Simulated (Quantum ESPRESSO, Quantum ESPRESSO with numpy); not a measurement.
# ZnSe (Stilleite): band edges against volume, part 3 of 3

How do the gap and the masses of ZnSe (Stilleite) follow its volume? The cell was relaxed beforehand at this level; its volume lies 3.3 % over that of the starting entry.

Quantum ESPRESSO 7.5; DFT PBE, scalar-relativistic, plane waves, PseudoDojo norm-conserving pseudopotentials, table sr-pbe-0.4.1-standard.

So far, gap (eV): step 4 (band edges, V/V0 = 1) 1.16; step 10 (cell volume -4.0 %) 1.32; step 12 (cell volume +4.0 %) 1.01; step 14 (cell volume -6.0 %) 1.41; step 16 (cell volume +6.0 %) 0.937.

## (17) Cell, V/V0 = 0.91

The cell differs from the one that the last finished run ended in (a 4.131 → 3.926 Å, b 4.131 → 3.926 Å, c 4.131 → 3.926 Å).

The input, scf.in:

```
&control
   calculation = 'scf'
   prefix = 'x'
   outdir = './tmp'
   pseudo_dir = './pseudo'
   tprnfor = .true.
   tstress = .true.
/
&system
   ibrav = 0
   nat = 2
   ntyp = 2
   ecutwfc = 86.0
   occupations = 'smearing'
   smearing = 'gaussian'
   degauss = 0.001
/
&electrons
   conv_thr = 1.0d-10
   mixing_beta = 0.7
   electron_maxstep = 100
/
ATOMIC_SPECIES
 Zn     65.3800  Zn.upf
 Se     78.9710  Se.upf
CELL_PARAMETERS angstrom
     0.000000000    2.776026613    2.776026613
     2.776026613    0.000000000    2.776026613
     2.776026613    2.776026613    0.000000000
ATOMIC_POSITIONS crystal
 Zn     0.000000000   0.000000000   0.000000000
 Se     0.750000000   0.750000000   0.750000000
K_POINTS automatic
 6 6 6 0 0 0
```

Started as:

```sh
> OMP_NUM_THREADS=1 mpirun -n 4 pw.x -nk 4 -in scf.in > scf.out
```

Log:

```text
[banner, memory and clock lines left out]
Program PWSCF v.7.5

     Message from routine setup:
     using ibrav=0 with symmetry is DISCOURAGED, use correct ibrav instead

     G-vector sticks info

     bravais-lattice index     =            0
     lattice parameter (alat)  =       7.4189  a.u.
     unit-cell volume          =     288.7337 (a.u.)^3
     number of atoms/cell      =            2
     number of atomic types    =            2
[...]
atom    2 type  2   force =    -0.00000000   -0.00000000   -0.00000000

     Total force =     0.000000     Total SCF correction =     0.000000

     Computing stress (Cartesian axis) and pressure

          total   stress  (Ry/bohr**3)                   (kbar)     P=       68.33
[...]
0.00000000   0.00046449   0.00000000            0.00       68.33        0.00
   0.00000000   0.00000000   0.00046449            0.00        0.00       68.33

     XML data file, charge density, pseudopotentials, collected wavefunctions
[key lines of the parts left out:]
!    total energy              =    -660.65424176 Ry
the Fermi energy is    10.4589 ev
convergence has been achieved in   9 iterations
```

The job ended after 7.6 s (4 MPI ranks of Arm Neoverse V1, shared host; peak memory 0.18 GiB; 30 s of CPU time).

The pressure is 6.83 GPa.

The run ends at a pressure of 6.83 GPa.

## (18) Band edges, V/V0 = 0.91

The input, bands.in:

```
&control
  verbosity = 'high'
   calculation = 'bands'
   prefix = 'x'
   outdir = './tmp'
   pseudo_dir = './pseudo'
/
&system
  nbnd = 26
   ibrav = 0
   nat = 2
   ntyp = 2
   ecutwfc = 86.0
   occupations = 'smearing'
   smearing = 'gaussian'
   degauss = 0.001
/
&electrons
  diago_full_acc = .true.
  diago_thr_init = 1.0d-9
   conv_thr = 1.0d-10
   mixing_beta = 0.7
   electron_maxstep = 100
/
ATOMIC_SPECIES
 Zn     65.3800  Zn.upf
 Se     78.9710  Se.upf
CELL_PARAMETERS angstrom
     0.000000000    2.776026613    2.776026613
     2.776026613    0.000000000    2.776026613
     2.776026613    2.776026613    0.000000000
ATOMIC_POSITIONS crystal
 Zn     0.000000000   0.000000000   0.000000000
 Se     0.750000000   0.750000000   0.750000000
K_POINTS crystal
 106
   0.000000000  0.000000000  0.000000000 1
   0.000000000  0.003534547  0.003534547 1
   0.003534547  0.000000000  0.003534547 1
   0.003534547  0.003534547  0.000000000 1
   0.002499302  0.002499302  0.004998604 1
  -0.002499302  0.002499302  0.000000000 1
   0.002499302  0.004998604  0.002499302 1
  -0.002499302  0.000000000  0.002499302 1
      [... 98 more points cut here ...]
```

Started as:

```sh
> OMP_NUM_THREADS=1 mpirun -n 4 pw.x -nk 4 -in bands.in > bands.out
```

Log:

```text
[banner, memory and clock lines left out]
Program PWSCF v.7.5

     Atomic positions and unit cell read from directory:
     ./tmp/x.save/

     Message from routine setup:
     using ibrav=0 with symmetry is DISCOURAGED, use correct ibrav instead

     G-vector sticks info

     bravais-lattice index     =            0
     lattice parameter (alat)  =       7.4189  a.u.
     unit-cell volume          =     288.7337 (a.u.)^3
     number of atoms/cell      =            2
     number of atomic types    =            2
     number of electrons       =        36.00
[...]
k = 0.0050-0.0000 0.0000 (  3839 PWs)   bands (ev):

[...]
20.9869  22.5773

          k =-0.0000 0.0050 0.0000 (  3839 PWs)   bands (ev):

[...]
20.9869  22.5773

          k = 0.0000-0.0000 0.0050 (  3839 PWs)   bands (ev):

[...]
20.9869  22.5773

     [... levels at further points cut ...]
          k = 0.0108-0.0108-0.0108 (  3839 PWs)   bands (ev):

[...]
-37.6901  -4.3088   2.5893   2.5896   2.5896   3.0180   3.0180   9.3310
     9.3643   9.3643  10.9399  15.1520  15.1598  15.1598  19.5695  20.9593
    20.9593  22.5586

     XML data file, pseudopotentials, collected wavefunctions
```

Elapsed: 26 s, on 4 MPI ranks; peak memory 0.18 GiB.

Principal masses from central differences at 0.008 and 0.03 1/Å; none where several bands meet, where no mass tensor could be fitted or where the gap at the point is too small for a parabola; 0.04 and 0.08 1/Å away from Γ, extrapolated to zero step, since the plane-wave count jumps with k. Band extrema:

```
      band  point  k1  k2  k3  valleys in the zone  degeneracy  E - E_VBM (eV)  direct gap there (eV)  m1 (m_e)  m2 (m_e)  m3 (m_e)  DOS mass of one valley (m_e)  conductivity mass (m_e)  non-parabolicity (1/eV)
conduction      Γ   0   0   0                    1           1           1.542                  1.542     0.108     0.108     0.108                         0.108                    0.108                      0.7
   valence      Γ   0   0   0                    1           3               0                  1.542         -         -         -                             -                        -                        -
```

The gap is 1.542 eV, +382 meV against the first member of the series.

## (19) Cell, V/V0 = 0.88

The cell differs from the one that the last finished run ended in (a 3.926 → 3.882 Å, b 3.926 → 3.882 Å, c 3.926 → 3.882 Å).

scf.in, as its differences from that of step 17:

```diff
@@ -26,5 +26,5 @@
 CELL_PARAMETERS angstrom
-     0.000000000    2.776026613    2.776026613
-     2.776026613    0.000000000    2.776026613
-     2.776026613    2.776026613    0.000000000
+     0.000000000    2.745179320    2.745179320
+     2.745179320    0.000000000    2.745179320
+     2.745179320    2.745179320    0.000000000
 ATOMIC_POSITIONS crystal
```

Started as:

```sh
> OMP_NUM_THREADS=1 mpirun -n 4 pw.x -nk 4 -in scf.in > scf.out
```

Log:

```text
[banner, memory and clock lines left out]
Program PWSCF v.7.5

     Message from routine setup:
     using ibrav=0 with symmetry is DISCOURAGED, use correct ibrav instead

     G-vector sticks info

     bravais-lattice index     =            0
     lattice parameter (alat)  =       7.3364  a.u.
     unit-cell volume          =     279.2150 (a.u.)^3
     number of atoms/cell      =            2
     number of atomic types    =            2
[...]
atom    2 type  2   force =    -0.00000000    0.00000000   -0.00000000

     Total force =     0.000000     Total SCF correction =     0.000000

     Computing stress (Cartesian axis) and pressure

          total   stress  (Ry/bohr**3)                   (kbar)     P=       99.81
[...]
-0.00000000   0.00067849   0.00000000           -0.00       99.81        0.00
   0.00000000   0.00000000   0.00067849            0.00        0.00       99.81

     XML data file, charge density, pseudopotentials, collected wavefunctions
[key lines of the parts left out:]
!    total energy              =    -660.64882637 Ry
the Fermi energy is    11.2318 ev
convergence has been achieved in   8 iterations
```

The job ended after 6.8 s (4 MPI ranks; peak memory 0.19 GiB).

The pressure is 9.98 GPa.

The run ends at a pressure of 9.98 GPa.

## (20) Band edges, V/V0 = 0.88

The input, bands.in:

```
&control
  verbosity = 'high'
   calculation = 'bands'
   prefix = 'x'
   outdir = './tmp'
   pseudo_dir = './pseudo'
/
&system
  nbnd = 26
   ibrav = 0
   nat = 2
   ntyp = 2
   ecutwfc = 86.0
   occupations = 'smearing'
   smearing = 'gaussian'
   degauss = 0.001
/
&electrons
  diago_full_acc = .true.
  diago_thr_init = 1.0d-9
   conv_thr = 1.0d-10
   mixing_beta = 0.7
   electron_maxstep = 100
/
ATOMIC_SPECIES
 Zn     65.3800  Zn.upf
 Se     78.9710  Se.upf
CELL_PARAMETERS angstrom
     0.000000000    2.745179320    2.745179320
     2.745179320    0.000000000    2.745179320
     2.745179320    2.745179320    0.000000000
ATOMIC_POSITIONS crystal
 Zn     0.000000000   0.000000000   0.000000000
 Se     0.750000000   0.750000000   0.750000000
K_POINTS crystal
 106
   0.000000000  0.000000000  0.000000000 1
   0.000000000  0.003495271  0.003495271 1
   0.003495271  0.000000000  0.003495271 1
   0.003495271  0.003495271  0.000000000 1
   0.002471530  0.002471530  0.004943059 1
  -0.002471530  0.002471530  0.000000000 1
   0.002471530  0.004943059  0.002471530 1
  -0.002471530  0.000000000  0.002471530 1
      [... 98 more points cut here ...]
```

Started as:

```sh
> OMP_NUM_THREADS=1 mpirun -n 4 pw.x -nk 4 -in bands.in > bands.out
```

Log:

```text
[banner, memory and clock lines left out]
Program PWSCF v.7.5

     Atomic positions and unit cell read from directory:
     ./tmp/x.save/

     Message from routine setup:
     using ibrav=0 with symmetry is DISCOURAGED, use correct ibrav instead

     G-vector sticks info

     bravais-lattice index     =            0
     lattice parameter (alat)  =       7.3364  a.u.
     unit-cell volume          =     279.2150 (a.u.)^3
     number of atoms/cell      =            2
     number of atomic types    =            2
     number of electrons       =        36.00
[...]
k = 0.0049-0.0000 0.0000 (  3719 PWs)   bands (ev):

[...]
21.6168  23.2071

          k =-0.0000 0.0049 0.0000 (  3719 PWs)   bands (ev):

[...]
21.6168  23.2071

          k = 0.0000-0.0000 0.0049 (  3719 PWs)   bands (ev):

[...]
21.6168  23.2071

     [... levels at further points cut ...]
          k = 0.0107-0.0107-0.0107 (  3731 PWs)   bands (ev):

[...]
-37.2179  -3.9925   3.0038   3.0042   3.0042   3.4675   3.4675   9.8935
     9.9255   9.9255  11.6418  15.6933  15.7007  15.7007  20.2612  21.5883
    21.5883  23.1888

     XML data file, pseudopotentials, collected wavefunctions
```

Elapsed: 25 s, on 4 MPI ranks; peak memory 0.19 GiB; 1.7 min of CPU time.

Principal masses from central differences at 0.008 and 0.03 1/Å; none where several bands meet, where no mass tensor could be fitted or where the gap at the point is too small for a parabola; 0.04 and 0.08 1/Å away from Γ, extrapolated to zero step, since the plane-wave count jumps with k. Band extrema:

```csv
band,point,k1,k2,k3,valleys in the zone,degeneracy,E - E_VBM (eV),direct gap there (eV),m1 (m_e),m2 (m_e),m3 (m_e),DOS mass of one valley (m_e),conductivity mass (m_e),non-parabolicity (1/eV)
conduction,Γ,0,0,0,1,1,1.684,1.684,0.114,0.114,0.114,0.114,0.114,0.66
valence,Γ,0,0,0,1,3,0,1.684,-,-,-,-,-,-
```

The gap is 1.684 eV, +524 meV against the first member of the series.

## (21) The series

This step: DFT PBE, scalar-relativistic, plane waves, PseudoDojo norm-conserving pseudopotentials, table sr-pbe-0.4.1-standard (Quantum ESPRESSO with numpy post-processing).

Volume imposed; symmetry fixes shape and sites; hole masses are thermal values and scatter by a few per cent. Series, by row:

| V/V0 | strain of the first free axis | strain of the second free axis | pressure (GPa) | volume (Å³/atom) | gap (eV) | VBM | CBM | electron conductivity mass (m_e) | hole conductivity mass (m_e) |
| --- | --- | --- | --- | --- | --- | --- | --- | --- | --- |
| 0.88 | - | - | 9.98 | 20.69 | 1.684 | Γ | Γ | 0.114 | 0.614 |
| 0.91 | - | - | 6.83 | 21.39 | 1.542 | Γ | Γ | 0.108 | 0.639 |
| 0.94 | - | - | 4.16 | 22.1 | 1.407 | Γ | Γ | 0.102 | 0.69 |
| 0.96 | - | - | 2.62 | 22.57 | 1.321 | Γ | Γ | 0.0976 | 0.709 |
| 0.98 | - | - | 1.24 | 23.04 | 1.239 | Γ | Γ | 0.0937 | 0.725 |
| 1 | - | - | 0.01 | 23.51 | 1.159 | Γ | Γ | 0.0897 | 0.741 |
| 1.02 | - | - | -1.08 | 23.98 | 1.083 | Γ | Γ | 0.0858 | 0.758 |
| 1.04 | - | - | -2.05 | 24.45 | 1.009 | Γ | Γ | 0.0818 | 0.777 |
| 1.06 | - | - | -2.91 | 24.92 | 0.9374 | Γ | Γ | 0.0778 | 0.796 |

## (22) Outcome

```json
{
 "V/V0 = 0.88": "gap 1.684 eV, electron conductivity mass 0.114 mₑ, pressure 10.0 GPa",
 "V/V0 = 0.91": "gap 1.542 eV, electron conductivity mass 0.108 mₑ, pressure 6.8 GPa",
 "V/V0 = 0.94": "gap 1.407 eV, electron conductivity mass 0.102 mₑ, pressure 4.2 GPa",
 "V/V0 = 0.96": "gap 1.321 eV, electron conductivity mass 0.0976 mₑ, pressure 2.6 GPa",
 "V/V0 = 0.98": "gap 1.239 eV, electron conductivity mass 0.0937 mₑ, pressure 1.2 GPa",
 "V/V0 = 1": "gap 1.159 eV, electron conductivity mass 0.0897 mₑ, pressure 0.0 GPa",
 "V/V0 = 1.02": "gap 1.083 eV, electron conductivity mass 0.0858 mₑ, pressure -1.1 GPa",
 "V/V0 = 1.04": "gap 1.009 eV, electron conductivity mass 0.0818 mₑ, pressure -2.0 GPa",
 "V/V0 = 1.06": "gap 0.937 eV, electron conductivity mass 0.0778 mₑ, pressure -2.9 GPa"
}
```

What this shows: A parabola through the 5 volumes nearest rest with the conduction minimum at Γ gives dE_g/dlnV = -3.90 eV at V/V0 = 1, and the pressures give a bulk modulus of 58 GPa there, so the gap moves by 67 meV/GPa. The structure type is kept, and no dislocations or phase changes relieve the strain. Masses in the series are curvatures where the edge is a single band and thermal averages where it is degenerate or crowded, so they are not all alike in kind. Semilocal functionals usually give gaps that are too small, and light masses that are too light along with them. Spin–orbit coupling is left out, which can shift and split bands of the heavier elements.

[Launcher and loader lines and one remark on files are left out of these logs.]

[Logs are printed without paths, hosts, clocks, repeated set-up lines and the standing remarks that a program may print on its own settings, such as how far it seeks lower states.]

[Hosts, paths, dates, database ids (printed as entryN), source tags and the programs' standing remarks are cut or masked in the printed files.]
